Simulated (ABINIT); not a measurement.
# A GW chain in ABINIT: P2Ru (Pnnm), part 3 of 3

Aim: the G0W0 gap of P2Ru (Pnnm) on LDA, step by step.

ABINIT 10.8.3; LDA and many-body steps on it, plane waves. Known limits of the many-body steps: not at the basis limit; no spin polarisation; d states lean on the start; no spin-orbit coupling; coarse k mesh.

So far. Step 3 (Bands along the symmetry lines): The gap is 0.461 eV, as in the run before at this level. Step 4 (Empty states on the mesh, 2×2×4 mesh, 143 bands): On this mesh the gap is 0.461 eV.

## Step 5: Screening, 2×2×4 mesh, 131 bands, screening to 130.6 eV

The RPA dielectric matrix is built and inverted for each q.

This step: RPA screening on LDA, plane waves, norm-conserving pseudopotentials.

Input file run.abi:

```
acell 3*1.0 Angstrom
rprim 
  5.116900000000 0.000000000000 0.000000000000
  0.000000000000 5.891500000000 0.000000000000
  0.000000000000 0.000000000000 2.870900000000
ntypat 2
znucl 15 44
natom 6
typat 1 1 1 1 2 2
xred 
  0.161700000000 0.372700000000 0.000000000000
  0.838300000000 0.627300000000 0.000000000000
  0.661700000000 0.127300000000 0.500000000000
  0.338300000000 0.872700000000 0.500000000000
  0.000000000000 -0.000000000000 0.000000000000
  0.500000000000 0.500000000000 0.500000000000
pp_dirpath "pseudos"
pseudos "P.upf, Ru.upf"
ecut 40
ngkpt 2 2 4
nshiftk 1
shiftk 0 0 0
kptopt 1
chksymbreak 0
istwfk *1
occopt 1
irdwfk 1
optdriver 3
nband 131
ecuteps 4.8
inclvkb 2
awtr 1
symchi 1
indata_prefix "in"
outdata_prefix "out"
tmpdata_prefix "tmp"
```

Started as:

```
OMP_NUM_THREADS=1 mpirun -n 4 abinit run.abi > log
```

Numbers of over 12 decimals in the logs are rounded to 6 here.

Output:

```text
.Version 10.8.3 of ABINIT. v10.8.2 released Aug 2026.

 Symmetries : space group Pn n m (# 58); Bravais oP (primitive ortho.)
[... echo of the input left out ...]
== DATASET  1 ==================================================================
-   mpi_nproc: 4, omp_nthreads: 1 (-1 if OMP is not activated)

--- !DatasetInfo
iteration_state: {dtset: 1, }
dimensions: {natom: 6, nkpt: 12, mband: 131, nsppol: 1, nspinor: 1, nspden: 1, mpw: 7104, }
cutoff_energies: {ecut:  40.0, pawecutdg:  -1.0, }
electrons: {nelect:   5.20000000E+01, charge:   0.00000000E+00, occopt:   1.00000000E+00, tsmear:   1.00000000E-02, }

 SCREENING: Calculation of the susceptibility and dielectric matrices

 Based on a program developped by R.W. Godby, V. Olevano, G. Onida, and L. Reining.
 Incorporated in ABINIT by V. Olevano, G.-M. Rignanese, and M. Torrent.
.Using double precision arithmetic ; gwpc =  8

[... cell and pseudopotentials left out ...]
--------------------------------------------------------------------------------

 ==== K-mesh for the wavefunctions ====
 Number of points in the irreducible wedge :    12
[... list of points left out ...]
 Together with  8 symmetry operations and time-reversal symmetry
 yields    16 points in the full Brillouin Zone.

 ==== Q-mesh for the screening function ====
 Number of points in the irreducible wedge :    12
[... list of points left out ...]
 Together with  8 symmetry operations and time-reversal symmetry
 yields    16 points in the full Brillouin Zone.

 setmesh: FFT mesh size selected  =    48x   54x   30
          total number of points  =        77760

 vcoul_init : cutoff-mode = AUXILIARY_FUNCTION
 q-points for optical limit:   1
     1)      0.000010    0.000020    0.000030

- screening: taking advantage of time-reversal symmetry
- Maximum band index for partially occupied states nbvw = 26
- Remaining bands to be divided among processors   nbcw = 105
- Number of bands treated by each node ~26

 Number of electrons calculated from density =   52.0000; Expected =   52.0000
 average of density, n =  0.089034
 r_s =    1.3893
 omega_plasma =   28.7828 [eV]

 calculating chi0 at frequencies [eV] :
  1    0.000000E+00    0.000000E+00
  2    0.000000E+00    2.878283E+01

--------------------------------------------------------------------------------
  q-point number  1        q = ( 0.000000, 0.000000, 0.000000) [r.l.u.]
--------------------------------------------------------------------------------
[... chi0 elements left out ...]
 For q-point:  0.000010 0.000020 0.000030
  dielectric constant =  15.9662
  dielectric constant without local fields =  16.8931

  Average fulfillment of the sum rule on Im[epsilon] for q-point    1 :     65.40  [%]
[... wings left out ...]
  q-point number  2        q = ( 0.500000, 0.000000, 0.000000) [r.l.u.]
--------------------------------------------------------------------------------
[... chi0 elements left out ...]
  Average fulfillment of the sum rule on Im[epsilon] for q-point    2 :     72.59  [%]

 [... 10 further q-points ...]
```

Wall time 3.3 min (4 MPI ranks of Arm Neoverse V1, shared host); peak memory 3.6 GiB.

Numbers from this step:

* ε∞ with local fields, on this mesh, along the program's q direction: 15.97
* the same without local fields: 16.89
* plasma frequency: 28.78 eV
* plane waves in the screening matrix: 295

Local fields lower ε∞ by 5 %. On a Γ-centred mesh this coarse the value itself is usually too large, while a short band sum pulls it down.

## Step 6: Self-energy, 2×2×4 mesh, 131 bands, screening to 130.6 eV

The self-energy is evaluated for the states that the input lists, and the levels follow from it, in one-shot runs by the linearised quasiparticle equation.

This step: G0W0 on LDA, plane waves, norm-conserving pseudopotentials.

Changes to run.abi since step 5:

```diff
@@ -27,8 +27,19 @@
 irdwfk 1
-optdriver 3
+optdriver 4
 nband 131
+gwcalctyp 0
+ecutsigx 40
+symsigma 1
+nkptgw 3
+kptgw 
+  0.0000000000 0.5000000000 0.5000000000
+  0.0000000000 0.0000000000 0.2500000000
+  0.0000000000 0.0000000000 0.0000000000
+bdgw 
+  25 28
+  25 28
+  25 28
 ecuteps 4.8
-inclvkb 2
-awtr 1
-symchi 1
+irdscr 1
+ppmodel 1
 indata_prefix "in"
```

Output:

```text
.Version 10.8.3 of ABINIT. v10.8.2 released Aug 2026.

 Symmetries : space group Pn n m (# 58); Bravais oP (primitive ortho.)
[... echo of the input left out ...]
== DATASET  1 ==================================================================
-   mpi_nproc: 4, omp_nthreads: 1 (-1 if OMP is not activated)

--- !DatasetInfo
iteration_state: {dtset: 1, }
dimensions: {natom: 6, nkpt: 12, mband: 131, nsppol: 1, nspinor: 1, nspden: 1, mpw: 7104, }
cutoff_energies: {ecut:  40.0, pawecutdg:  -1.0, }
electrons: {nelect:   5.20000000E+01, charge:   0.00000000E+00, occopt:   1.00000000E+00, tsmear:   1.00000000E-02, }

 SIGMA: Calculation of the GW corrections

 Based on a program developped by R.W. Godby, V. Olevano, G. Onida, and L. Reining.
 Incorporated in ABINIT by V. Olevano, G.-M. Rignanese, and M. Torrent.
.Using double precision arithmetic ; gwpc =  8

[... cell and pseudopotentials left out ...]
--------------------------------------------------------------------------------

 ==== K-mesh for the wavefunctions ====
 Number of points in the irreducible wedge :    12
[... list of points left out ...]
 Together with  8 symmetry operations and time-reversal symmetry
 yields    16 points in the full Brillouin Zone.

 ==== Q-mesh for screening function ====
 Number of points in the irreducible wedge :    12
[... list of points left out ...]
 Together with  8 symmetry operations and time-reversal symmetry
 yields    16 points in the full Brillouin Zone.

 vcoul_init : cutoff-mode = AUXILIARY_FUNCTION
 q-points for optical limit:   1
     1)      0.000010    0.000020    0.000030
 setmesh: FFT mesh size selected  =    60x   64x   32
          total number of points  =       122880

 Number of electrons calculated from density =   52.0000; Expected =   52.0000
 average of density, n =  0.089034
 r_s =    1.3893
 omega_plasma =   28.7828 [eV]

 === KS Band Gaps ===
  >>>> For spin  1
   Minimum direct gap =   1.3356 [eV], located at k-point      :   0.0000  0.5000  0.5000
   Fundamental gap    =   0.4606 [eV], Top of valence bands at :   0.0000  0.5000  0.5000
                                       Bottom of conduction at :   0.0000  0.0000  0.2500
 SIGMA fundamental parameters:
 PLASMON POLE MODEL  1
 number of plane-waves for SigmaX                 7043
 number of plane-waves for SigmaC and W            295
 number of plane-waves for wavefunctions          7043
 number of bands                                   131
 number of independent spin polarizations            1
 number of spinorial components                      1
 number of k-points in IBZ                          12
 number of q-points in IBZ                          12
 number of symmetry operations                       8
 number of k-points in BZ                           16
 number of q-points in BZ                           16
 number of frequencies for dSigma/dE                 9
 frequency step for dSigma/dE [eV]                0.25
 number of omega for Sigma on real axis              0
 max omega for Sigma on real axis  [eV]           0.00
 zcut for avoiding poles [eV]                     0.10

 EPSILON^-1 parameters (SCR file):
 dimension of the eps^-1 matrix on file            295
 dimension of the eps^-1 matrix used               295
 number of plane-waves for wavefunctions          7043
 number of bands                                   131
 number of q-points in IBZ                          12
 number of frequencies                               2
 number of real frequencies                          1
 number of imag frequencies                          1

 matrix elements of self-energy operator (all in [eV])

 Perturbative Calculation

--- !SelfEnergy_ee
iteration_state: {dtset: 1, }
kpoint     : [   0.000,    0.500,    0.500, ]
spin       : 1
KS_gap     :    1.336
QP_gap     :    2.481
Delta_QP_KS:    1.145
data: !SigmaeeData |
     Band     E0 <VxcDFT>   SigX SigC(E0)      Z dSigC/dE  Sig(E)    E-E0       E
       25  10.503 -13.257 -15.037   1.639   0.797  -0.255 -13.369  -0.112  10.390
       26  10.503 -13.257 -15.037   1.639   0.797  -0.255 -13.369  -0.112  10.390
       27  11.838 -19.920 -15.490  -3.095   0.774  -0.292 -18.887   1.033  12.871
       28  11.838 -19.920 -15.490  -3.095   0.774  -0.292 -18.887   1.033  12.871

--- !SelfEnergy_ee
iteration_state: {dtset: 1, }
kpoint     : [   0.000,    0.000,    0.250, ]
spin       : 1
KS_gap     :    1.342
QP_gap     :    2.056
Delta_QP_KS:    0.714
data: !SigmaeeData |
     Band     E0 <VxcDFT>   SigX SigC(E0)      Z dSigC/dE  Sig(E)    E-E0       E
       25   9.444 -16.032 -18.031   2.413   0.787  -0.271 -15.706   0.326   9.770
       26   9.621 -14.832 -17.083   2.386   0.786  -0.272 -14.726   0.106   9.727
       27  10.963 -18.220 -14.983  -2.185   0.780  -0.282 -17.400   0.820  11.783
       28  11.306 -15.157 -11.323  -3.149   0.787  -0.271 -14.618   0.539  11.845

--- !SelfEnergy_ee
iteration_state: {dtset: 1, }
kpoint     : [   0.000,    0.000,    0.000, ]
spin       : 1
KS_gap     :    1.832
QP_gap     :    1.341
Delta_QP_KS:   -0.491
data: !SigmaeeData |
     Band     E0 <VxcDFT>   SigX SigC(E0)      Z dSigC/dE  Sig(E)    E-E0       E
       25   9.971 -20.317 -23.674   4.236   0.768  -0.301 -19.641   0.675  10.646
       26  10.237 -20.756 -24.103   4.266   0.768  -0.302 -20.050   0.706  10.943
       27  12.069 -12.398  -8.683  -3.443   0.792  -0.263 -12.183   0.215  12.284
       28  13.580 -12.538  -8.022  -4.211   0.786  -0.273 -12.299   0.239  13.819

== END DATASET(S) ==============================================================
================================================================================

 -outvars: echo values of variables after computation  --------
           etotal      0.0000000000E+00
            nband         131
             nkpt          12
          spgroup          58
 [... the other variables as echoed above ...]

 Calculation completed.
```

It took 30 s on 4 MPI ranks; peak memory 2.6 GiB.

This step gave:

- G0W0 gap on the points computed: 0.8400 eV
- starting gap on the mesh: 0.4607 eV
- k of the valence top: 0, 0, 0
- k of the conduction bottom: 0, 0, 0.25
- Z at the valence top: 0.768
- Z at the conduction bottom: 0.78
- least direct G0W0 gap on the computed points: 1.341 eV

The gap on the mesh goes from 0.46 eV to 0.84 eV, a correction of +0.38 eV.

Limits: finite bands, cutoff and mesh; no spin polarisation; d states lean on the start; no spin-orbit coupling; coarse k mesh. v1 is the top filled band, c1 the lowest empty one. Levels before and after the correction, in eV, zero at the valence-band top of each column:

|  | conduction bottom | valence top |
| --- | --- | --- |
| Kohn-Sham | 0.46 | 0.00 |
| G0W0 | 0.84 | 0.00 |

|  | level | energy (eV) |
| --- | --- | --- |
| Kohn-Sham | (0 0 0.25) v2 | -1.059 |
| Kohn-Sham | (0 0 0.25) v1 | -0.882 |
| Kohn-Sham | (0 0 0.25) c1 | 0.461 |
| Kohn-Sham | (0 0 0.25) c2 | 0.804 |
| Kohn-Sham | Γ v2 | -0.531 |
| Kohn-Sham | Γ v1 | -0.266 |
| Kohn-Sham | Γ c1 | 1.566 |
| Kohn-Sham | Γ c2 | 3.077 |
| G0W0 | (0 0 0.25) v2 | -1.173 |
| G0W0 | (0 0 0.25) v1 | -1.216 |
| G0W0 | (0 0 0.25) c1 | 0.840 |
| G0W0 | (0 0 0.25) c2 | 0.902 |
| G0W0 | Γ v2 | -0.297 |
| G0W0 | Γ v1 | 0.000 |
| G0W0 | Γ c1 | 1.341 |
| G0W0 | Γ c2 | 2.876 |

## Step 7: Where the time went

Times are wall times on 4 MPI ranks of Arm Neoverse V1, shared host, good to a factor of about two.

| step | time | share | memory (GiB) |
| --- | --- | --- | --- |
| ground state | 2 min | 20 % | 0.49 |
| bands along the symmetry lines | 2.2 min | 22 % | 0.63 |
| empty states on the mesh | 2 min | 20 % | 0.51 |
| screening | 3.3 min | 33 % | 3.6 |
| self-energy | 30 s | 5 % | 2.6 |

## Step 8: Summary of results

- LDA gap: 0.46 eV, indirect
- G0W0 gap on the mesh: 0.84 eV
- GW settings: 2×2×4 mesh, 131 bands, screening to 130.6 eV, Godby-Needs plasmon pole
- known limits: not at the basis limit; no spin polarisation; d states lean on the start; no spin-orbit coupling; coarse k mesh

In words: G0W0 moves the gap on the mesh from 0.46 eV to 0.84 eV (+0.38 eV), with Z of 0.77 and 0.78 at the edges. Local fields lower the RPA ε∞ on this mesh from 16.89 to 15.97; a Γ-centred mesh this coarse tends to raise both, most where the direct gap is narrow, while a short band sum lowers them. Only 3 of the mesh's irreducible points were corrected, so a valley elsewhere could overtake. The dearest step here is «screening». Bands and cutoff are finite, so the gap is not at the basis limit. The miss can reach some tenths of an eV and take either sign; the mesh is an error of its own. In the G0W0 run levels were corrected at 3 k points alone, so a gap called «on the mesh» is the least over those, and an edge elsewhere would be missed. The 2×2×4 mesh is coarse for this cell, which bears on the long-range parts of exchange and screening. The runs have no spin polarisation. For a closed low-spin shell that is the natural state; where a d or f shell is open it is a constraint, and the gap is then not the crystal's own. With d states at the gap, one-shot GW leans hard on its start. The many-body steps are scalar-relativistic: spin-orbit coupling is not in them.

[Paths, hosts, dates, memory and timing lines, banners, echoed tables and standing remarks are left out of the program output.]

[Logs are printed without paths, hosts, clocks, repeated set-up lines and the standing remarks that a program may print on its own settings, such as how far it seeks lower states.]

[Runs of the session that timed out or met a known fault of the program may be left out.]

[Hosts, paths, dates, database ids (printed as entryN), source tags and the programs' standing remarks are cut or masked in the printed files.]

[G0W0 gaps are taken among the corrected bands and points alone; a level outside them can change the order at an edge.]

[Where the unnamed code stands beside ABINIT at settings called matched, ABINIT's density can come from a denser mesh and the files from another edition; pairs whose starting gaps differed by over 0.03 eV were left out, so agreement reads better than it is.]
